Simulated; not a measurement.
# Cost against accuracy in the optics of CaH2O2 (model structure)

Settings are changed, step by step, from a base run on CaH2O2 (model structure). The structure is a model built here, which may or may not match a known phase.

Method: DFT, PBE, plane-wave PAW, default files, scalar-relativistic, independent-particle optical response without local fields.

**1. Set-up**

The cell holds 5 atoms: 1 Ca, 2 O and 2 H. Cell: a = 3.480 Å, b = 3.480 Å, c = 32.489 Å, α = 90.0°, β = 90.0°, γ = 59.8°. All Mg replaced by Ca in a single layer of MgH2O2. Vacuum lies along c. The height across the vacuum is the one that the program set for its solve, not the one typed.

**2. Relaxation**

Spectra hang on bond lengths, so the cell is first brought to its minimum.

This step: DFT, PBE, plane-wave PAW, default files, scalar-relativistic, relaxation.

The input, input.yaml:

```yaml
crystal:
  lattice:
    - [3.47987877, 0.0, 0.0]
    - [1.75146836, 3.00697768, 0.0]
    - [0.0, 0.0, 19.97103023]
  atoms:
    - { symbol: Ca, position: [0.32734111, 0.33081311, 0.5] }
    - { symbol: O, position: [0.0, 0.0, 0.55747836] }
    - { symbol: O, position: [0.65815421, 0.65815421, 0.44252164] }
    - { symbol: H, position: [0.91421383, 0.07616783, 0.60876819] }
    - { symbol: H, position: [0.58198638, 0.74394038, 0.39123181] }
  periodic: [true, true, false]
kpoints:
  mp_grid: { grid: [9, 9, 1] }
scf:
  occupations: { method: fermi_dirac, width: 0.05 }
hamiltonian:
  xc: pbe
  pseudopotentials: { kind: paw }
output:
  forces: true
  stress: true
relax:
  f_tol: 0.02
  max_steps: 50
  cell: {}
```

On the command line:

```console
> dft run input.yaml --threads 4 --pin off --max-ram 8192MiB --backend cpu --events-out ev --progress --plain --runs-dir out
```

Numbers of over 12 decimals in the logs are rounded to 6 here.

Log:

```text
[...]
cell:  # Å, volume = 370.8390 Å³
    - [3.630619, -0.00664563, 0]
    - [1.821595, 3.140578, 0]
    - [0, 0, 32.488851]
  atoms:
    - { symbol: Ca, position: [0.296337, 0.361817, 0.307352] }
    - { symbol: O, position: [-0.036977, 0.028507, 0.342229] }
    - { symbol: O, position: [0.629648, 0.695131, 0.272475] }
    - { symbol: H, position: [0.963020, 0.028486, 0.371985] }
    - { symbol: H, position: [0.629668, 0.695134, 0.242719] }
[key lines of the parts left out:]
SCF converged after 6 iterations
Free energy (F): -2987.861198 eV
Fermi energy:    -3.025549 eV
P = ½ c Tr σ = 0.0058 N/m
```

It took 19 s on 4 threads of Intel Xeon 6975P-C (Granite Rapids), shared host; peak memory 0.69 GiB; 71 s of CPU time.

With the open boundary the program solves in a cell lengthened to 32.5 Å along the normal; volumes below are of that cell.

Step by step:

```
step  energy less that of the first step (eV)  largest force component (eV/Å)  volume (Å³)
   1                                   0.0000                          3.6431       339.96
   2                                  -0.4081                          1.4729       356.93
   3                                  -0.4415                          0.7836       369.60
   4                                  -0.4601                          0.4654       370.05
   5                                  -0.2436                          2.6289       369.47
   6                                  -0.4721                          0.0253       366.66
   7                                  -0.4725                          0.0007       366.18
  8*                                  -0.4971                          0.0038       366.18
   9                                  -0.4965                          0.0047       369.88
  10                                  -0.4960                          0.0015       370.84
 11*                                  -0.4988                          0.0022       370.84
```

Relaxation steps marked * repeat the geometry before them on a plane-wave basis chosen anew for their cell, so energy and pressure can jump there. Relaxation step 5 was tried and not accepted.

Forces are held to the 2 operations that the run works with; a distortion that breaks them can't arise in this run.

```
cell as run  before  after  change
      a (Å)   3.480  3.631  +4.3 %
      b (Å)   3.480  3.631  +4.3 %
      γ (°)   59.78  59.99  +0.4 %
```

The atoms that moved most (Å, along periodic axes as changes of fractional coordinates times the final cell, across vacuum about the mean position):

```
atom      dx      dy      dz  length
  H4   0.090  -0.150  -0.072   0.190
  H5   0.084  -0.154   0.072   0.190
  O3  -0.036   0.116   0.015   0.123
  O2  -0.082   0.090  -0.015   0.123
 Ca1  -0.056   0.098   0.000   0.113
```

The relaxed structure:

```cif
data_structure
_symmetry_space_group_name_H-M 'P 1'
_symmetry_Int_Tables_number 1
_cell_length_a 3.6306
_cell_length_b 3.6306
_cell_length_c 32.4889
_cell_angle_alpha 90.000
_cell_angle_beta 90.000
_cell_angle_gamma 59.990
_cell_volume 370.84
loop_
_atom_site_label
_atom_site_type_symbol
_atom_site_fract_x
_atom_site_fract_y
_atom_site_fract_z
_atom_site_occupancy
Ca1 Ca 0.29634 0.36182 0.30735 1
O2 O 0.96302 0.02851 0.34223 1
O3 O 0.62965 0.69513 0.27247 1
H4 H 0.96302 0.02849 0.37199 1
H5 H 0.62967 0.69513 0.24272 1
```

The relaxation ends with a largest force component of 0.0022 eV/Å.

**3. Spectrum**

With the density converged, the vertical transitions are summed over the zone.

This step: DFT, PBE, plane-wave PAW, default files, scalar-relativistic, independent-particle optical response without local fields.

The input, input.yaml:

```yaml
crystal:
  lattice:
    - [3.6306187688, -0.0066456297, 0.0]
    - [1.8215952507, 3.1405775824, 0.0]
    - [0.0, 0.0, 19.2]
  atoms:
    - { symbol: Ca, position: [0.2963369634, 0.3618172486, 0.5] }
    - { symbol: O, position: [-0.0369769352, 0.0285065926, 0.559017004] }
    - { symbol: O, position: [0.6296476194, 0.6951311472, 0.440982996] }
    - { symbol: H, position: [0.9630198058, 0.0284861354, 0.6093674806] }
    - { symbol: H, position: [0.6296680766, 0.6951344062, 0.3906325194] }
kpoints:
  mp_grid: { grid: [8, 8, 1] }
scf:
  occupations: { method: fixed }
hamiltonian:
  xc: pbe
  pseudopotentials: { kind: paw }
output:
  optics:
    e_range: [0, 20]
    de: 0.05
    sigma: 0.15
    nscf_kmesh: { grid: [12, 12, 1] }
    bands: { spectra_wanted_up_to: 20 }
```

Log:

```text
[...]
Crystal: 5 atoms, lattice volume = 219.155 Å³
Basis set: ecut = 420 eV, 4205 PW (Γ)
Bands: 17, of which v1, the nominal top of the filled ones, is band 12 counted from 1 (11 counted from 0)
[...]
k-points: 21 of 64
[...]
SCF 1 converged in 9 iterations: F = -2987.861481 eV  dr2 = 2.63e-12
[...]
SCF converged after 9 iterations
Free energy (F): -2987.861481 eV
[...]
Fermi energy:    -3.022806 eV
[...]
(head of the table of spectra)
# eps_inf(xx yy zz) = 1.447799 1.447780 1.430246
# eps_inf_bands = all
# eps_inf_summed_bands(xx yy zz) = 1.430310 1.430291 1.416113
# eps_inf_completed(xx yy zz) = 1.447799 1.447780 1.430246
# k_sum = mesh_cells
# eps2_relative_error = 0.0007
# eps_inf_relative_error = 0.0052
# f_sum_n_eff(xx yy zz) = 14.107320 14.106970 15.465559 of n_electrons = 24.000000
# f_sum_n_eff_momentum_only(xx yy zz) = 13.436361 13.436967 14.808395
# n_bands = 79
# n_bands_set_by = photon_energy
# valid_up_to_ev = 24.875659
# evaluated_top_ev = 68.250000
# all_electron_strengths = true
# band_completion = completed
# lanczos_steps = 6
# wanted_up_to_ev = 20.000000
# change_inside_cells = 0.0004 (estimated)
```

It took 15 s on 4 threads; peak memory 1.3 GiB; 55 s of CPU time.

This step gave:

```
static polarisability along x                         : 0.6842 Å
onset (0.5 % absorbance, or the direct gap if higher) : 3.728 eV
strongest absorbance peak                             : 10.30 eV
peak absorbance                                       : 9.710 %
least direct gap on the mesh                          : 3.715 eV
bands summed                                          : 79
spectra valid up to                                   : 24.88 eV
program's estimate of the k-sum error in Im epsilon   : 0.07 %
electrons in the f-sum                                : 14.11
```

The absorbance of the free sheet, E ∥ x or y has structure finer than the step of the table below, so its rows give means over 1 eV, whole bins alone (the curve runs from 0 to 20 eV). Peaks (eV: height): 8.0: 5.23, 10.3: 9.71, 11.8: 4.82, 14.3: 5.12.

The absorbance of the free sheet, E ∥ x or y by photon energy; means over each step:

photon energy (eV), absorbance of the free sheet, E ∥ x or y (%) and a bar:
```
        3       0.00 
        4       0.60 ###
        5       0.77 ###
        6       0.90 ####
        7       3.17 #############
        8       4.66 ###################
        9       3.83 ################
       10       7.21 ##############################
       11       5.91 #########################
       12       3.76 ################
       13       3.31 ##############
       14       4.18 #################
       15       3.20 #############
       16       2.89 ############
       17       2.74 ###########
       18       3.11 #############
       19       3.53 ###############
```

**4. Functional PBEsol**

Another local or semilocal functional on the same cell shows how much of the result is the choice of functional.

This step: DFT, PBEsol, plane-wave PAW, default files, scalar-relativistic, independent-particle optical response without local fields.

input.yaml: that of step 3 with these lines changed.

```diff
@@ -16,3 +16,3 @@
 hamiltonian:
-  xc: pbe
+  xc: pbesol
   pseudopotentials: { kind: paw }
```

Log:

```text
[...]
Crystal: 5 atoms, lattice volume = 219.155 Å³
Basis set: ecut = 420 eV, 4205 PW (Γ)
Bands: 17, of which v1, the nominal top of the filled ones, is band 12 counted from 1 (11 counted from 0)
[...]
k-points: 21 of 64
[...]
SCF 1 converged in 9 iterations: F = -2951.059012 eV  dr2 = 3.80e-13
[...]
SCF converged after 9 iterations
Free energy (F): -2951.059012 eV
[...]
Fermi energy:    -3.036184 eV
[...]
(head of the table of spectra)
# eps_inf(xx yy zz) = 1.457380 1.457362 1.432249
# eps_inf_bands = all
# eps_inf_summed_bands(xx yy zz) = 1.440100 1.440081 1.418276
# eps_inf_completed(xx yy zz) = 1.457380 1.457362 1.432249
# k_sum = mesh_cells
# eps2_relative_error = 0.0007
# eps_inf_relative_error = 0.0052
# f_sum_n_eff(xx yy zz) = 14.168947 14.168645 15.509952 of n_electrons = 24.000000
# f_sum_n_eff_momentum_only(xx yy zz) = 13.524180 13.524942 14.864644
# n_bands = 79
# n_bands_set_by = photon_energy
# valid_up_to_ev = 24.887267
# evaluated_top_ev = 68.050000
# all_electron_strengths = true
# band_completion = completed
# lanczos_steps = 6
# wanted_up_to_ev = 20.000000
# change_inside_cells = 0.0004 (estimated)
```

Run time: 13 s. Hardware: 4 threads; peak memory 1.2 GiB; 51 s of CPU time.

Read-outs, printed or worked out from the files:

| Item | Value |
| --- | --- |
| static polarisability along x | 0.6988 Å |
| onset (0.5 % absorbance, or the direct gap if higher) | 3.775 eV |
| strongest absorbance peak | 10.32 eV |
| peak absorbance | 9.566 % |
| least direct gap on the mesh | 3.770 eV |
| spectra valid up to | 24.89 eV |
| electrons in the f-sum | 14.17 |

The runs together. The absorbance of the free sheet by photon energy; read off at these points:

```
photon energy (eV)  base run (%)  functional PBEsol (%)
              3.00             0                      0
              3.50        0.0190                0.00504
              4.00         0.816                  0.881
              4.50         0.608                  0.665
              5.00         0.708                  0.661
              5.50         0.974                   1.07
              6.00         0.857                  0.944
              6.50          1.20                   1.38
              7.00          3.00                   3.74
              7.50          4.59                   4.63
              7.85          5.00                   5.49
              8.00          5.18                   5.06
              8.50          3.76                   3.84
              9.00          3.41                   3.37
              9.50          5.15                   5.14
             10.00          6.80                   6.54
             10.30          9.71                   9.54
             10.50          9.06                   9.18
             11.00          5.08                   5.63
             11.50          3.80                   4.00
             11.85          4.82                   4.96
             12.00          4.06                   3.90
             12.50          3.02                   2.85
             13.00          3.13                   3.20
             13.25          4.10                   4.29
             13.50          3.56                   3.66
             14.00          4.29                   4.33
             14.30          5.12                   5.12
             14.50          4.00                   4.00
             15.00          3.17                   3.17
             15.50          2.90                   2.89
             16.00          2.98                   2.98
             16.50          2.58                   2.59
             17.00          2.64                   2.74
             17.50          3.25                   3.43
             18.00          2.77                   2.85
             18.50          3.59                   3.65
             19.00          3.67                   3.50
             19.50          3.16                   3.07
             20.00          3.15                   3.14
```

The static polarisability goes from 0.684 to 0.699 Å, the least direct gap goes from 3.72 to 3.77 eV, the onset goes from 3.73 to 3.78 eV and the strongest peak stays at 10.3 eV, at about the same cost.

**5. Line width, 0.03 eV**

Only the lines' width or shape changes, not the transitions.

This step: DFT, PBE, plane-wave PAW, default files, scalar-relativistic, independent-particle optical response without local fields.

input.yaml: that of step 4 with these lines changed.

```diff
@@ -16,3 +16,3 @@
 hamiltonian:
-  xc: pbesol
+  xc: pbe
   pseudopotentials: { kind: paw }
@@ -22,3 +22,3 @@
     de: 0.05
-    sigma: 0.15
+    sigma: 0.03
     nscf_kmesh: { grid: [12, 12, 1] }
```

Log:

```text
[...]
Crystal: 5 atoms, lattice volume = 219.155 Å³
Basis set: ecut = 420 eV, 4205 PW (Γ)
Bands: 17, of which v1, the nominal top of the filled ones, is band 12 counted from 1 (11 counted from 0)
[...]
k-points: 21 of 64
[...]
SCF 1 converged in 9 iterations: F = -2987.861481 eV  dr2 = 2.63e-12
[...]
SCF converged after 9 iterations
Free energy (F): -2987.861481 eV
[...]
Fermi energy:    -3.022806 eV
[...]
(head of the table of spectra)
# eps_inf(xx yy zz) = 1.447715 1.447695 1.430285
# eps_inf_bands = all
# eps_inf_summed_bands(xx yy zz) = 1.429337 1.429315 1.415537
# eps_inf_completed(xx yy zz) = 1.447715 1.447695 1.430285
# k_sum = mesh_cells
# eps2_relative_error = 0.0008
# eps_inf_relative_error = 0.0053
# f_sum_n_eff(xx yy zz) = 13.966570 13.965903 15.382533 of n_electrons = 24.000000
# f_sum_n_eff_momentum_only(xx yy zz) = 13.328009 13.327058 14.746401
# n_bands = 77
# n_bands_set_by = photon_energy
# valid_up_to_ev = 25.119431
# evaluated_top_ev = 67.150000
# all_electron_strengths = true
# band_completion = completed
# lanczos_steps = 6
# wanted_up_to_ev = 20.000000
# change_inside_cells = 0.0004 (estimated)
```

It took 14 s on 4 threads; peak memory 1.2 GiB.

This step gave:

| Property | Result |
| --- | --- |
| static polarisability along x | 0.6841 Å |
| onset (0.5 % absorbance, or the direct gap if higher) | 3.720 eV |
| strongest absorbance peak | 10.73 eV |
| peak absorbance | 11.43 % |
| least direct gap on the mesh | 3.715 eV |
| bands summed | 77 |
| spectra valid up to | 25.12 eV |
| program's estimate of the k-sum error in Im epsilon | 0.08 % |
| electrons in the f-sum | 13.97 |

The absorbance of the free sheet has structure finer than the step of the table below, so its rows give means over 1 eV, whole bins alone (the curve runs from 0 to 20 eV). Peaks (eV: height): base run 8.0: 5.23, 10.3: 9.71, 11.8: 4.82, 14.3: 5.12; line width, 0.03 eV 7.3: 6.27, 7.9: 5.74, 10.2: 10.9, 10.5: 10.9, 10.8: 11.2, 11.8: 5.54, 14.3: 6.02.

The runs together. Table of absorbance of the free sheet by photon energy; means over each step:

```
photon energy (eV)  base run (%)  line width, 0.03 eV (%)
                 3        8.3e-4                        0
                 4         0.602                    0.606
                 5         0.769                    0.769
                 6         0.904                    0.880
                 7          3.17                     3.18
                 8          4.66                     4.67
                 9          3.83                     3.85
                10          7.21                     7.23
                11          5.91                     5.83
                12          3.76                     3.76
                13          3.31                     3.34
                14          4.18                     4.18
                15          3.20                     3.15
                16          2.89                     2.89
                17          2.74                     2.70
                18          3.11                     3.14
                19          3.53                     3.55
```

The static polarisability stays at 0.684 Å, the least direct gap stays at 3.72 eV, the onset goes from 3.73 to 3.72 eV and the strongest peak goes from 10.3 to 10.7 eV, at about the same cost.

[end of part 1 of 2]

[Logs are printed without paths, hosts, clocks, repeated set-up lines and the standing remarks that a program may print on its own settings, such as how far it seeks lower states.]

[Hosts, paths, dates, database ids (printed as entryN), source tags and the programs' standing remarks are cut or masked in the printed files.]
